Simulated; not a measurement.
# Charge state −1 of Al_P in AlPO4 (P3_121), part 2 of 2

Wanted: the geometry of Al_P at charge −1 in AlPO4 (P3_121), and the states that it brings. We take a cell of 72 host atoms with 1 P taken out and 1 Al put in.

Plane-wave PAW DFT, PBEsol; relaxation and single points of a defect supercell at fixed charge in a uniform background.

So far: The structure; Relaxation, PBEsol.

## (3) Single point

Level of this step: plane-wave PAW DFT, PBEsol; single point of a charged defect supercell on the structure relaxed with PBEsol.

Defect states can disperse in a cell of this size, so the energy is taken again at a 2×2×2 shifted mesh, on the relaxed structure. This run also reports how far each state near the gap is spread, and the spin density at the nuclei.

The sampling is now a 2×2×2 shifted mesh.

qm1_M1.point/input.yaml reads:

```yaml
crystal:
  checkpoint: "../qm1_M1.relax.run"
  host: checkpoint
total_charge: -1
basis:
  ecutwfc: 420
  xc_grid: 2
hamiltonian:
  xc: pbesol
kpoints:
  mp_grid: { grid: [2, 2, 2], shift: [0.5, 0.5, 0.5] }
magnetization:
  spin_polarized: true
  initial_magnetization: 1
  spin_locking: { lock_magnetization: hard }
scf:
  occupations: { method: fermi_dirac, width: 0.01 }
  max_iter: 60
output:
  forces: true
  eigenvalues: true
  charged_corrections:
    epsilon: [2.41, 2.41, 2.45]
    static_epsilon: 4.71
    defect_position: [0.26634, 0.26634, 0.5]
  eigenstates: { localisation: true }
  populations: true
  efg: {}
checkpoint:
  read: "../qm1_M1.relax.run"
  write: "../qm1_M1.point.run"
  compress: false
  write_wavefunctions: false
  write_every: 100000
```

Started as:

```console
> dft run input.yaml --threads 4 --pin off --max-ram 7536MiB --backend cpu --events-out ev --progress --plain --runs-dir out
```

Numbers of over 12 decimals in the logs are rounded to 6 here.

The program printed:

```text
[...]
crystal.checkpoint: the structure is that of <dir>, a `relax` run, at its step 7: its result, under pbesol at a charge of -1 e; 72 atoms read, 0 with a starting moment; crystal.structure_sha256 for this input is
[...]
Crystal: 72 atoms, lattice volume = 946.487 Å³
Basis set: ecut = 420 eV, 18493 PW (Γ), exchange–correlation on 144×144×150 points (8 copies of the dense FFT grid, shifted against one another)
Bands: 264, of which v1, the nominal top of the filled ones, is band 192 counted from 1 (191 counted from 0)
Symmetry: 1 space group operations
[...]
k-points: 4 of 8 (time reversal used)
[...]
Stability of the state it starts from, as read at its close in the collinear treatment: not read negative (Ritz values of 1 − χ₀K, real part plus size of imaginary part, from 1.0 to 1.2, by its mixing steps under no symmetry); [...]
Starting moments: Σ|m| = 1 μB on 72 of 72 sites; this step starts from the density that it was given
[...]
iter 1 solved again at ethr=4.64e-7 eV; its pass at ethr=3.10e-3 eV (dr2=1.78e-3 eV) is discarded
[...]
SCF iter   8: F=-41942.907947 eV  HF=-41942.907947 eV  |F-HF|=1.80e-9  |Δ(HF+E_count)|=   1.06e-8  Δρ=8.07e-7 (↑6.49e-7 ↓8.07e-7)  dr2=1.41e-8  dr2_m=4.51e-10  M=1.000 μB ∫|m|=1.096 μB  ethr=2.61e-11  ⟨swp⟩=5.4  Hψ=7890  notcnv=0
SCF 1 converged in 8 iterations: F = -41942.907947 eV  dr2 = 1.41e-8
[...]
SCF converged after 8 iterations
[...]
Magnetization: 1.0000 μB (192.0000 up, 191.0000 down)
Absolute magnetization: 1.0967 μB (∫|ρ↑−ρ↓|, with the PAW one-centre terms)
[...]
Per-site moments (μB) at R_I (Å): [(-0.000265104, 0.706595), (-0.000265487, 0.706611), (-3.4555403116123476e-6, 0.720020), [... 69 left out ...]
Free energy (F): -41942.907947 eV
[...]
Internal energy: -41942.907943 eV  (E = F + TS)
E sigma→0 (E₀):  -41942.907945 eV
Entropy (-TS):   -0.000005 eV (-0.000 meV/atom)
Fermi energy:    2.905555 (↑ 5.279883, ↓ 2.905555) eV
[...]
--- Forces (eV/Å), atoms counted from 1 ---
  atom   1  Al     0.00789677    -0.00069354    -0.00187784
  atom   2  Al    -0.00319622     0.00568789     0.00032990
  [... 3 atoms left out ...]
  atom   6  Al     0.00626047     0.01102586    -0.00004419
  [... 1 atom left out ...]
  atom   8  O     -0.00728421    -0.00691146    -0.01354371
  [... 1 atom left out ...]
  atom  10  O     -0.00160818    -0.01041859     0.01323719
  [... 2 atoms left out ...]
  atom  13  O     -0.00515272     0.00037803    -0.00024483
  [... 4 atoms left out ...]
  atom  18  O      0.00281846    -0.00519026     0.00145151
  atom  19  Al     0.00619400    -0.00367427     0.01310318
  [... 6 atoms left out ...]
  atom  26  O     -0.00521348     0.00384334    -0.00119059
  [... 11 atoms left out ...]
  atom  38  Al    -0.00717932     0.00460610    -0.01268180
  [... 34 atoms left out ...]
  max |Σ_I F_I| component: 3.34e-5 eV/Å
--- PAW observables at the nuclei: V_zz in 10²¹ V/m², potentials from the cell's mean, atoms counted from 1 ---
  atom   1  Al V_zz =    -2.478483   η = 0.3326   by run symmetry: allowed
            electrostatic potential = -1225.903968 V   contact ρ = 10038.178509 e/Å³   contact ρ_s (e/Å³): all electrons -0.084564, valence -0.084428
  atom   2  Al V_zz =    -2.475516   η = 0.3337   by run symmetry: allowed
[...]
atom   6  Al V_zz =    +1.081836   η = 0.4814   by run symmetry: allowed
[...]
atom   8  O  V_zz =    -3.536080   η = 0.3595   by run symmetry: allowed
[...]
atom  10  O  V_zz =    -3.548106   η = 0.3627   by run symmetry: allowed
[...]
atom  13  O  V_zz =    +6.375148   η = 0.9465   by run symmetry: allowed
[...]
atom  18  O  V_zz =    +6.376482   η = 0.9465   by run symmetry: allowed
[...]
atom  19  Al V_zz =    -2.806392   η = 0.4779   by run symmetry: allowed
[...]
atom  26  O  V_zz =   +10.113737   η = 0.1059   by run symmetry: allowed
[...]
atom  38  Al V_zz =    -2.804889   η = 0.4787   by run symmetry: allowed
[...]
--- Charged-cell corrections in eV (Makov–Payne, q = -1.000 e, ε = [2.410, 2.410, 2.450] of the electrons, 4.710 with the ions) ---
[...]
E_corr1          = +0.857489  (monopole, q²α_M/2ε̄L, of the cell on which ε is isotropic)
  F Makov-Payne    = n/a  (the rows are of the electrons' constant alone; dft place-levels tells what screens the charge)
[...]
--- Band table (eV; the first three rows and the last of 8) ---
[...]
[... further k-points left out ...]
--- Löwdin populations: 72 sites ---
  site symbol       q [e]    m [muB]
     0     Al      1.6313    -0.0046
     1     Al      1.6313    -0.0046
  [... 3 atoms left out ...]
     5     Al      1.6782    -0.0282
  [... 1 atom left out ...]
     7      O      6.8194     0.1743
  [... 1 atom left out ...]
     9      O      6.8193     0.1747
  [... 2 atoms left out ...]
    12      O      6.7535     0.3205
  [... 4 atoms left out ...]
    17      O      6.7534     0.3206
    18     Al      1.6412    -0.0031
  [... 6 atoms left out ...]
    25      O      6.7817     0.0026
  [... 11 atoms left out ...]
    37     Al      1.6412    -0.0031
  [... 34 atoms left out ...]
  spilling = 0.014149 (of n_electrons = 383.000000)
```

Elapsed: 3.1 min, on 4 threads of Arm Neoverse V1, shared host; peak memory 4.9 GiB; 12 min of CPU time.

Under PBEsol at a 2×2×2 shifted mesh the largest force component on this structure is 0.01 eV/Å.

From eigenstates.tsv, first k-point; energies on the run's zero. The participation number counts the atoms that a state is spread over, of 72; bands count from 0.

```csv
spin,band,energy (eV),occupation,participation,largest share on,share
down,185,1.959,1.00,12.9,O18,0.21
down,186,2.016,1.00,8.0,O13,0.23
down,187,2.183,1.00,5.7,O8,0.28
down,188,2.335,1.00,5.8,O10,0.26
down,189,2.720,1.00,4.4,O10,0.32
down,190,2.797,1.00,5.1,O8,0.27
down,191,3.012,0.00,4.7,O18,0.29
down,192,8.399,0.00,66.3,O69,0.02
down,193,9.072,0.00,55.1,O30,0.03
down,194,9.096,0.00,51.8,O15,0.04
down,195,9.258,0.00,62.3,O66,0.03
up,186,1.874,1.00,29.4,O31,0.07
up,187,1.939,1.00,13.3,O18,0.15
up,188,2.173,1.00,4.6,O10,0.33
up,189,2.352,1.00,6.0,O13,0.22
up,190,2.392,1.00,5.4,O10,0.27
up,191,2.570,1.00,4.1,O8,0.34
up,192,8.391,0.00,66.6,O69,0.02
up,193,9.066,0.00,55.8,O30,0.03
up,194,9.086,0.00,52.9,O15,0.04
up,195,9.249,0.00,62.7,O66,0.03
up,196,9.693,0.00,55.4,Al55,0.03
```

Under PBEsol at the first k-point of a 2×2×2 shifted mesh, the highest filled state is spin down, spread over 5 of 72 atoms, and the lowest empty one, 0.22 eV above it, is spin down, spread over 5 of 72 atoms.

Löwdin populations of the atoms near the centre, and their excess over far atoms of the same element, which can also hold differences between inequivalent host sites (the log counts sites from 0):

```csv
atom,distance from the centre (Å),electrons,excess
Al6,0.19,1.678,0.063
O13,1.64,6.753,-0.039
O18,1.64,6.753,-0.039
O10,1.84,6.819,0.027
O8,1.85,6.819,0.027
Al1,3.06,1.631,0.016
Al2,3.06,1.631,0.016
Al38,3.17,1.641,0.026
```

The largest moments in the atoms' spheres: O18 0.24, O13 0.24, O10 0.13, O8 0.13, O9 0.01, O11 0.01 μB.

Contact couplings A = (2/3) μ0 ge μB gN μN ρs / (2S h), for each element's most abundant magnetic isotope:

```csv
atom,isotope,distance from the centre (Å),contact spin density (e/Å³),A (MHz)
Al6,27Al,0.19,-0.185,-31.9
Al2,27Al,3.06,-0.0846,-14.6
Al1,27Al,3.06,-0.0846,-14.6
Al38,27Al,3.17,-0.0466,-8.1
Al19,27Al,3.18,-0.0465,-8.0
O13,17O,1.64,0.0884,-7.9
O18,17O,1.64,0.0883,-7.9
O10,17O,1.84,0.0336,-3.0
O8,17O,1.85,0.0335,-3.0
P42,31P,4.89,-0.00320,-0.9
```

From the caveats of place-levels on the PBEsol run of this state at a 2×2×2 shifted mesh, each cut to its opening words:

- charge −1 (1 μB): its alignment with the host at atomic sites is doubtful: the mean over the far sites moves by -0.0759 eV from their farther parts to their nearer, more than [...]
- charge −1 (1 μB): its displacements don't fall off away from the defect: farther atoms stand 0.055 Å off the host's places

## (4) Summary of results

```json
{
  "charge": "−1",
  "total moment": "1.00 μB, locked in the input",
  "energy gained in the first finished relaxation of this state as set up": "6.18 eV, from the randomly displaced start",
  "largest displacement from the ideal sites": "0.36 Å",
  "neighbours of Al6": "O 1.73, O 1.73, O 1.75, O 1.75, Al 3.12, Al 3.12, Al 3.15, Al 3.15 Å",
  "correction by place-levels, image charge and alignment (PBEsol)": "0.44 eV",
  "move of Al6 off its site": "0.19 Å",
  "highest filled state at the first k-point": "spin down, spread over 5 of 72 atoms",
  "lowest empty state at the first k-point": "0.22 eV above it, spin down, spread over 5 of 72 atoms",
  "largest moment in an atom's sphere": "0.24 μB on O18; 1 other comes within a tenth of that",
  "largest contact hyperfine coupling": "-32 MHz (27Al, Al6)"
}
```

What this shows: At charge −1 the cell relaxes by 6.18 eV from its start (a figure that depends in part on that start) in its first finished relaxation; after the last one (PBEsol) atoms stand up to 0.36 Å from the ideal sites; at the first k-point the highest filled state is spread over 5 of 72 atoms and the lowest empty one lies 0.22 eV above it. place-levels (PBEsol) holds charge −1 at 1 μB, and puts (0/−1) at 0.93 eV and (−1/−2) at 2.54 eV above the valence top, with a gap of 5.66 eV. The energy fell by 6.180 eV from the randomly displaced start; against the sites as typed, O8 ends farthest off, by 0.36 Å, once the mean shift is taken out. Against a neutral run at the same places, place-levels reads the difference in charge as narrow (1.27 Å where it is widest against the cell, wide from 1.49 Å); the carrier so read can be that of either run. Keep in mind: PBEsol makes the gap too small and tends to spread out bound carriers.

[Logs are printed without paths, hosts, clocks, repeated set-up lines and the standing remarks that a program may print on its own settings, such as how far it seeks lower states.]

[Hosts, paths, dates, database ids (printed as entryN), source tags and the programs' standing remarks are cut or masked in the printed files.]

[A defect's name tells the site on which it was built; relaxed atoms can leave that site.]

[For some hosts the program warned that the k-mesh of the response run may be too coarse for force constants and the static dielectric constant; such warnings are not shown here.]
